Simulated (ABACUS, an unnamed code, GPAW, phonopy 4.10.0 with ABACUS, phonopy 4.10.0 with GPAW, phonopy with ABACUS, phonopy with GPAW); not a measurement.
**BAs (F-43m): zone-centre modes from displaced atoms**

Is this structure of BAs (F-43m) stable at the zone centre, and do the programs agree?

Main program and level: ABACUS 3.10.1; DFT PBE, scalar-relativistic, plane waves, PseudoDojo norm-conserving pseudopotentials (first level).

Most raw output is cut from this account.

### Step 1. Starting point

Symmetry: F-43m, No. 216, cubic system. Conventional cell: a = 4.777 Å, b = 4.777 Å, c = 4.777 Å, α = 90.00°, β = 90.00°, γ = 90.00°. Nearest to B lie 4 As at 2.07 Å. As has 4 B at 2.07 Å nearest. Farther neighbours are not listed.

As a file:

```cif
data_structure
_symmetry_space_group_name_H-M 'F-43m'
_symmetry_Int_Tables_number 216
_cell_length_a 4.7770
_cell_length_b 4.7770
_cell_length_c 4.7770
_cell_angle_alpha 90.000
_cell_angle_beta 90.000
_cell_angle_gamma 90.000
_cell_volume 109.01
loop_
_atom_site_label
_atom_site_type_symbol
_atom_site_symmetry_multiplicity
_atom_site_Wyckoff_symbol
_atom_site_fract_x
_atom_site_fract_y
_atom_site_fract_z
_atom_site_occupancy
B1 B 4 a 0.00000 0.00000 0.00000 1
As1 As 4 d 0.25000 0.25000 0.75000 1
```

### Step 2. A probe with smearing

A cheap run with smearing and empty bands tells whether the crystal has a gap, which sets the smearing width and the k meshes later on.

This step: DFT PBE, scalar-relativistic, plane waves, PAW; PAW set soft_1 (unnamed code).

Contents of input.yaml:

```yaml
crystal:
  lattice:
    - [0.0, 2.3885, 2.3885]
    - [2.3885, 0.0, 2.3885]
    - [2.3885, 2.3885, 0.0]
  atoms:
    - { symbol: B, position: [0.0, 0.0, 0.0] }
    - { symbol: As, position: [0.25, 0.25, 0.25] }
kpoints:
  mp_grid: { grid: [6, 6, 6] }
hamiltonian:
  xc: pbe
  pseudopotentials: { kind: paw, paw: { folder: soft_1 } }
scf:
  occupations: { method: gaussian, width: 0.1 }
output:
  forces: true
  stress: true
  eigenvalues: true
```

Command:

```console
dft run input.yaml --threads 2 --pin off --max-ram 5120MiB --backend cpu --events-out ev --progress --plain --runs-dir out
```

The job ended after 0.43 s (2 threads of AMD EPYC 7R13 (Zen 3), shared host; peak memory 0.29 GiB).

Numbers from this step:

```
pressure          : 2.808 GPa
gap on the k-mesh : 1.281 eV
volume per atom   : 13.63 Å³
```

A gap of 1.3 eV opens on this mesh, so the crystal is taken as an insulator; the start stands at 2.8 GPa.

### Step 3. Relaxing the cell, ABACUS PBE

A level has its own equilibrium cell, which is sought here; levels that aren't relaxed below take the first one's cell. Plane waves with PseudoDojo NC potentials: the basis doesn't move with the atoms and converges with the cutoff.

This step: DFT PBE, scalar-relativistic, plane waves, PseudoDojo norm-conserving pseudopotentials (ABACUS 3.10.1).

Contents of relax.py:

```python
import os
import numpy as np
from ase.io import read, write
import re
import subprocess
from ase.calculators.calculator import Calculator, all_changes
from ase.data import atomic_masses, atomic_numbers
from ase.units import Bohr, GPa
from ase.constraints import FixSymmetry
from ase.optimize import BFGS
from ase.filters import FrechetCellFilter

INPUT = """INPUT_PARAMETERS
calculation scf
basis_type pw
dft_functional pbe
ecutwfc 88.0
pseudo_dir ../pseudo
smearing_method gauss
smearing_sigma 0.002
scf_thr 1e-10
scf_nmax 200
mixing_type broyden
mixing_beta 0.5
symmetry 1
cal_force 1
cal_stress 1
"""
KPT = "K_POINTS\n0\nGamma\n8 8 8 0 0 0\n"


class Abacus(Calculator):
    implemented_properties = ['energy', 'free_energy', 'forces', 'stress']

    def calculate(self, atoms=None, properties=None, system_changes=all_changes):
        super().calculate(atoms, properties, system_changes)
        a, d = self.atoms, self.directory
        elements = list(dict.fromkeys(a.symbols))
        stru = 'ATOMIC_SPECIES\n' + ''.join(f'{e} {atomic_masses[atomic_numbers[e]]:.4f} {e}.upf\n' for e in elements)
        stru += f'\nLATTICE_CONSTANT\n{1 / Bohr:.10f}\n\nLATTICE_VECTORS\n' + ''.join('%.10f %.10f %.10f\n' % tuple(v) for v in a.cell)
        stru += '\nATOMIC_POSITIONS\nDirect\n'
        for e in elements:
            x = a.get_scaled_positions(wrap=False)[a.symbols == e]
            stru += f'\n{e}\n0.0\n{len(x)}\n' + ''.join('%.10f %.10f %.10f 1 1 1\n' % tuple(v) for v in x)
        os.makedirs(d, exist_ok=True)
        for name, text in (('INPUT', INPUT), ('KPT', KPT), ('STRU', stru)):
            open(f'{d}/{name}', 'w').write(text)
        subprocess.run('abacus > abacus.out', shell=True, cwd=d, check=True)
        log = open(f'{d}/OUT.ABACUS/running_scf.log').read()
        if 'convergence has not been achieved' in log:
            raise RuntimeError('SCF not converged')
        rows = lambda head, n, k: np.array([l.split()[-3:] for l in log.split(head)[-1].split('\n') if len(l.split()) == k and re.search(r'\d\.\d', l)][:n], float)
        self.results['energy'] = self.results['free_energy'] = float(re.findall(r'!FINAL_ETOT_IS\s+(\S+)', log)[-1])
        self.results['forces'] = rows('TOTAL-FORCE (eV/Angstrom)', len(a), 4)
        if 'TOTAL-STRESS' in log:
            self.results['stress'] = -rows('TOTAL-STRESS (KBAR)', 3, 3).flat[[0, 4, 8, 5, 2, 1]] * 0.1 * GPa


def calculator(label):
    return Abacus(directory=label)

atoms = read('POSCAR')
atoms.set_constraint(FixSymmetry(atoms, symprec=1e-3))
atoms.calc = calculator('relax')
opt = BFGS(FrechetCellFilter(atoms), trajectory='relax.traj')
if not opt.run(fmax=0.002, steps=80):
    raise RuntimeError('relaxation not converged')
print('cell', atoms.cell.cellpar().round(4), 'volume per atom', round(atoms.get_volume() / len(atoms), 4))
```

Contents of POSCAR:

```
B  As
 1.0000000000000000
     0.0000000000000000    2.3885000000000001    2.3885000000000001
     2.3885000000000001    0.0000000000000000    2.3885000000000001
     2.3885000000000001    2.3885000000000001    0.0000000000000000
 B   As 
   1   1
Direct
  0.0000000000000000  0.0000000000000000 -0.0000000000000000
  0.2500000000000000  0.2500000000000000  0.2500000000000000
```

Command:

```console
OMP_NUM_THREADS=2 python relax.py
```

Relaxation path:

| step | energy less that of the first step (eV) | volume (Å³) |
| --- | --- | --- |
| 1 | 0.0000 | 27.25 |
| 2 | -0.0020 | 27.39 |
| 3 | -0.0047 | 27.79 |
| 4 | -0.0047 | 27.80 |

| conventional cell, symmetrised | before | after | change |
| --- | --- | --- | --- |
| a (Å) | 4.777 | 4.809 | +0.7 % |
| b (Å) | 4.777 | 4.809 | +0.7 % |
| c (Å) | 4.777 | 4.809 | +0.7 % |
| volume (Å³/atom) | 13.63 | 13.90 | +2.0 % |

Final coordinates:

```xyz
2
Lattice="0.0000 2.4045 2.4045 2.4045 0.0000 2.4045 2.4045 2.4045 0.0000" Properties=species:S:1:pos:R:3 pbc="T T T"
B     0.0000    0.0000    0.0000
As    1.2022    1.2022    1.2022
```

Numbers from this step:

* volume per atom: 13.90 Å³

The cutoff is raised for this step, since the stress converges more slowly than the forces and a low one would shrink the cell.

### Step 4. Displaced cells, ABACUS PBE (own cell)

At the zone centre all cells move alike, so single atoms of the unit cell are moved, by 0.03 Å along the few directions that symmetry leaves unlike.

forces.py, as its differences from relax.py of step 3:

```diff
@@ -8,5 +8,3 @@
 from ase.units import Bohr, GPa
-from ase.constraints import FixSymmetry
-from ase.optimize import BFGS
-from ase.filters import FrechetCellFilter
+from glob import glob
 
@@ -16,3 +14,3 @@
 dft_functional pbe
-ecutwfc 88.0
+ecutwfc 76.0
 pseudo_dir ../pseudo
@@ -26,3 +24,3 @@
 cal_force 1
-cal_stress 1
+cal_stress 0
 """
@@ -61,8 +59,8 @@
 
-atoms = read('POSCAR')
-atoms.set_constraint(FixSymmetry(atoms, symprec=1e-3))
-atoms.calc = calculator('relax')
-opt = BFGS(FrechetCellFilter(atoms), trajectory='relax.traj')
-if not opt.run(fmax=0.002, steps=80):
-    raise RuntimeError('relaxation not converged')
-print('cell', atoms.cell.cellpar().round(4), 'volume per atom', round(atoms.get_volume() / len(atoms), 4))
+forces = []
+for name in sorted(glob('POSCAR-*')):
+    atoms = read(name, format='vasp')
+    atoms.calc = calculator(name.replace('POSCAR', 'disp'))
+    forces.append(atoms.get_forces())
+    print(name, 'energy', round(atoms.get_potential_energy(), 6), 'eV  largest force', round(float(abs(forces[-1]).max()), 5), 'eV/A', flush=True)
+np.save('forces.npy', np.array(forces))
```

Contents of POSCAR:

```
B  As
 1.0000000000000000
     0.0000000000000000    2.4044680999999994    2.4044680999999999
     2.4044680999999999    0.0000000000000000    2.4044680999999999
     2.4044680999999999    2.4044680999999999    0.0000000000000000
 B   As 
   1   1
Direct
  0.0000000000000000  0.0000000000000000  0.0000000000000000
  0.2500000000000000  0.2500000000000000  0.2500000000000000
```

Contents of displace.py:

```python
import phonopy
from phonopy.interface.calculator import read_crystal_structure, write_supercells_with_displacements

cell, info = read_crystal_structure('POSCAR', interface_mode='vasp')
ph = phonopy.Phonopy(cell, supercell_matrix=[1, 1, 1], primitive_matrix='P')
ph.generate_displacements(distance=0.03)
write_supercells_with_displacements('vasp', ph.supercell, ph.supercells_with_displacements)
ph.save('phonopy_disp.yaml')
print(len(ph.supercells_with_displacements), 'displaced supercells of', len(ph.supercell), 'atoms')
```

Command:

```console
python displace.py
OMP_NUM_THREADS=2 python forces.py
```

Worked out from the results:

```
net force left over, by displaced cell : 0, 0 eV/Å
```

The largest force component is 0.34 eV/Å.

### Step 5. From forces to phonons, ABACUS PBE (own cell)

Forces over shifts give the constants, symmetry fills in the rest, and the drift of the forces is removed so that the acoustic modes vanish at Γ.

Contents of phonons.py:

```python
import numpy as np
import phonopy

ph = phonopy.load('phonopy_disp.yaml', produce_fc=False, is_nac=False)
f = np.load('forces.npy')
ph.forces = f - f.mean(axis=1, keepdims=True)
ph.produce_force_constants()
ph.symmetrize_force_constants()
ph.run_qpoints([[0, 0, 0]])
print('THz', np.round(ph.qpoints.frequencies[0], 3))
ph.set_irreps([0, 0, 0], degeneracy_tolerance=0.05)
ph.show_irreps()
```

Command:

```console
python phonons.py
```

Worked out from the results:

```yaml
highest_optical_zone_centre_mode_no_lo_to_term: 678.3 cm⁻¹
lowest_optical_zone_centre_mode: 678.3 cm⁻¹
```

No LO-TO term; unit eigenvectors of the mass-weighted matrix. Modes at Γ, with each element's share of the kinetic energy:

| mode | frequency (cm⁻¹) | symmetry | B % | As % |
| --- | --- | --- | --- | --- |
| 1 | 0.0 | T2 | 13 | 87 |
| 2 | 0.0 | T2 | 13 | 87 |
| 3 | 0.0 | T2 | 13 | 87 |
| 4 | 678.3 | T2 | 87 | 13 |
| 5 | 678.3 | T2 | 87 | 13 |
| 6 | 678.3 | T2 | 87 | 13 |

Displacements in mode 6 (678.3 cm⁻¹), the largest set to 1:
```
B1   0.00 -0.57  1.00
As2  0.00  0.08 -0.14
```

The lowest optical mode at Γ lies at 678 cm⁻¹.

### Step 6. Relaxing the cell, GPAW PBE

A level has its own equilibrium cell, which is sought here; levels that aren't relaxed below take the first one's cell. Plane waves don't move with the atoms and converge with the cutoff; the PAW setups add fixed atomic parts.

This step: DFT PBE, scalar-relativistic, plane waves, GPAW PAW setups (GPAW 26.7.0).

Contents of relax.py:

```python
import os
import numpy as np
from ase.io import read, write
from gpaw import GPAW, PW, FermiDirac
from ase.constraints import FixSymmetry
from ase.optimize import BFGS
from ase.filters import FrechetCellFilter

def calculator(label):
    return GPAW(mode=PW(850), xc='PBE', kpts={'size': (8, 8, 8), 'gamma': True}, occupations=FermiDirac(0.01),
                convergence={'forces': 1e-4, 'density': 1e-7}, maxiter=200, txt=label + '.txt')

atoms = read('POSCAR')
atoms.set_constraint(FixSymmetry(atoms, symprec=1e-3))
atoms.calc = calculator('relax')
opt = BFGS(FrechetCellFilter(atoms), trajectory='relax.traj')
if not opt.run(fmax=0.002, steps=80):
    raise RuntimeError('relaxation not converged')
print('cell', atoms.cell.cellpar().round(4), 'volume per atom', round(atoms.get_volume() / len(atoms), 4))
```

POSCAR is that of step 4.

Command:

```console
mpirun -n 2 gpaw python relax.py
```

Relaxation path:

| step | energy less that of the first step (eV) | volume (Å³) |
| --- | --- | --- |
| 1 | 0.0000 | 27.80 |
| 2 | -0.0001 | 27.83 |
| 3 | -0.0002 | 27.90 |

| conventional cell, symmetrised | before | after | change |
| --- | --- | --- | --- |
| a (Å) | 4.809 | 4.815 | +0.1 % |
| b (Å) | 4.809 | 4.815 | +0.1 % |
| c (Å) | 4.809 | 4.815 | +0.1 % |
| volume (Å³/atom) | 13.90 | 13.95 | +0.4 % |

Final coordinates:

```cif
data_structure
_symmetry_space_group_name_H-M 'P 1'
_symmetry_Int_Tables_number 1
_cell_length_a 3.4045
_cell_length_b 3.4045
_cell_length_c 3.4045
_cell_angle_alpha 60.000
_cell_angle_beta 60.000
_cell_angle_gamma 60.000
_cell_volume 27.90
loop_
_atom_site_label
_atom_site_type_symbol
_atom_site_fract_x
_atom_site_fract_y
_atom_site_fract_z
_atom_site_occupancy
B1 B 0.00000 0.00000 0.00000 1
As2 As 0.25000 0.25000 0.25000 1
```

Numbers from this step:

```
volume per atom : 13.95 Å³
```

Its volume is 0.4 % above that of the first level. The cutoff is raised for this step, since the stress converges more slowly than the forces and a low one would shrink the cell.

### Step 7. Forces on displaced atoms, GPAW PBE (own cell)

Contents of forces.py:

```python
import os
import numpy as np
from ase.io import read, write
from gpaw import GPAW, PW, FermiDirac
from glob import glob
from ase.parallel import parprint, world

def calculator(label):
    return GPAW(mode=PW(650), xc='PBE', kpts={'size': (8, 8, 8), 'gamma': True}, occupations=FermiDirac(0.01),
                convergence={'forces': 1e-4, 'density': 1e-7}, maxiter=200, txt=label + '.txt')

forces = []
for name in sorted(glob('POSCAR-*')):
    atoms = read(name, format='vasp')
    atoms.calc = calculator(name.replace('POSCAR', 'disp'))
    forces.append(atoms.get_forces())
    parprint(name, 'energy', round(atoms.get_potential_energy(), 6), 'eV  largest force', round(float(abs(forces[-1]).max()), 5), 'eV/A', flush=True)
if world.rank == 0:
    np.save('forces.npy', np.array(forces))
```

Contents of POSCAR:

```
B  As
 1.0000000000000000
     0.0000000000000000    2.4073713000000012    2.4073713000000003
     2.4073712999999999    0.0000000000000000    2.4073712999999994
     2.4073712999999999    2.4073713000000008    0.0000000000000000
 B   As 
   1   1
Direct
  0.0000000000000000  0.0000000000000000 -0.0000000000000000
  0.2500000000000000  0.2499999999999999  0.2500000000000001
```

displace.py is that of step 4.

Command:

```console
python displace.py
mpirun -n 2 gpaw python forces.py
```

The largest force component is 0.34 eV/Å. The forces are taken at 650 eV, well under the cutoff of the relaxation, so they carry a larger basis error.

### Step 8. From forces to phonons, GPAW PBE (own cell)

phonons.py is that of step 5.

Command:

```console
python phonons.py
```

Numbers from this step:

```
highest optical zone-centre mode (no LO-TO term) : 682.0 cm⁻¹
lowest optical zone-centre mode                  : 682.0 cm⁻¹
```

No LO-TO term; unit eigenvectors of the mass-weighted matrix. The modes at Γ (shares of kinetic energy by element, %):

| mode | frequency (cm⁻¹) | symmetry | B % | As % |
| --- | --- | --- | --- | --- |
| 1 | 0.0 | T2 | 13 | 87 |
| 2 | 0.0 | T2 | 13 | 87 |
| 3 | 0.0 | T2 | 13 | 87 |
| 4 | 682.0 | T2 | 87 | 13 |
| 5 | 682.0 | T2 | 87 | 13 |
| 6 | 682.0 | T2 | 87 | 13 |

The highest optical mode goes from 678 cm⁻¹ in the first level to 682 cm⁻¹, in a cell 0.4 % larger.

### Step 9. Side by side: ABACUS PBE PseudoDojo 76 (own cell) and GPAW PBE 650 (own cell)

Both runs label their modes, so like is set beside like.

Numbers from this step:

```
root-mean-square difference : 3.78 cm⁻¹
largest difference          : 3.78 cm⁻¹
```

Optical modes, paired by symmetry label. Frequencies side by side, by row:

| q (reciprocal lattice) | mode | ABACUS PBE PseudoDojo 76 (own cell) (cm⁻¹) | GPAW PBE 650 (own cell) (cm⁻¹) |
| --- | --- | --- | --- |
| 0 0 0 | 4 | 678.3 | 682 |
| 0 0 0 | 5 | 678.3 | 682 |
| 0 0 0 | 6 | 678.3 | 682 |

The largest difference on the solved modes is 3.8 cm⁻¹, 0.56 % of the first level's highest frequency, on a mode that goes from 678 to 682 cm⁻¹.

### Step 10. All levels side by side

Results are set side by side.

Optical modes at the zone centre, no LO-TO term. Levels:

| level | volume (Å³/atom) | highest (cm⁻¹) | median (cm⁻¹) | lowest optical (cm⁻¹) | imaginary modes |
| --- | --- | --- | --- | --- | --- |
| ABACUS PBE PseudoDojo 76 (own cell) | 13.9 | 678.3 | 678.3 | 678.3 | 0 |
| GPAW PBE 650 (own cell) | 13.95 | 682 | 682 | 682 | 0 |

The highest mode spans 678.3 to 682.0 cm⁻¹ over the rows.

### Step 11. What came out

| Item | Value |
| --- | --- |
| space group after relaxation | F-43m |
| highest and lowest optical mode, ABACUS PBE PseudoDojo 76 (own cell) | 678 and 678 cm⁻¹ |
| highest and lowest optical mode, GPAW PBE 650 (own cell) | 682 and 682 cm⁻¹ |
| highest optical zone-centre mode (no LO-TO term) (first level) | 678.3 cm⁻¹ |

With ABACUS PBE the optical modes of BAs at the zone centre lie at 678 cm⁻¹, so it is stable at Γ. Without the LO-TO term the highest polar mode is the transverse one. Each in its own relaxed cell, GPAW PBE 650 misses ABACUS PBE PseudoDojo 76 by 0.56 % of its highest frequency (root mean square). No row of the table has an imaginary mode at the zone centre; other wavevectors were not solved. No LO-TO term was added to the displaced-cell results, so polar modes near Γ lack their splitting. These are harmonic frequencies at zero temperature: anharmonic shifts and linewidths and thermal expansion are left out.

[Host names and launcher messages were left out of these logs when they were recorded.]

[Logs are printed without paths, hosts, clocks, repeated set-up lines and the standing remarks that a program may print on its own settings, such as how far it seeks lower states.]

[Hosts, paths, dates, database ids (printed as entryN), source tags and the programs' standing remarks are cut or masked in the printed files.]
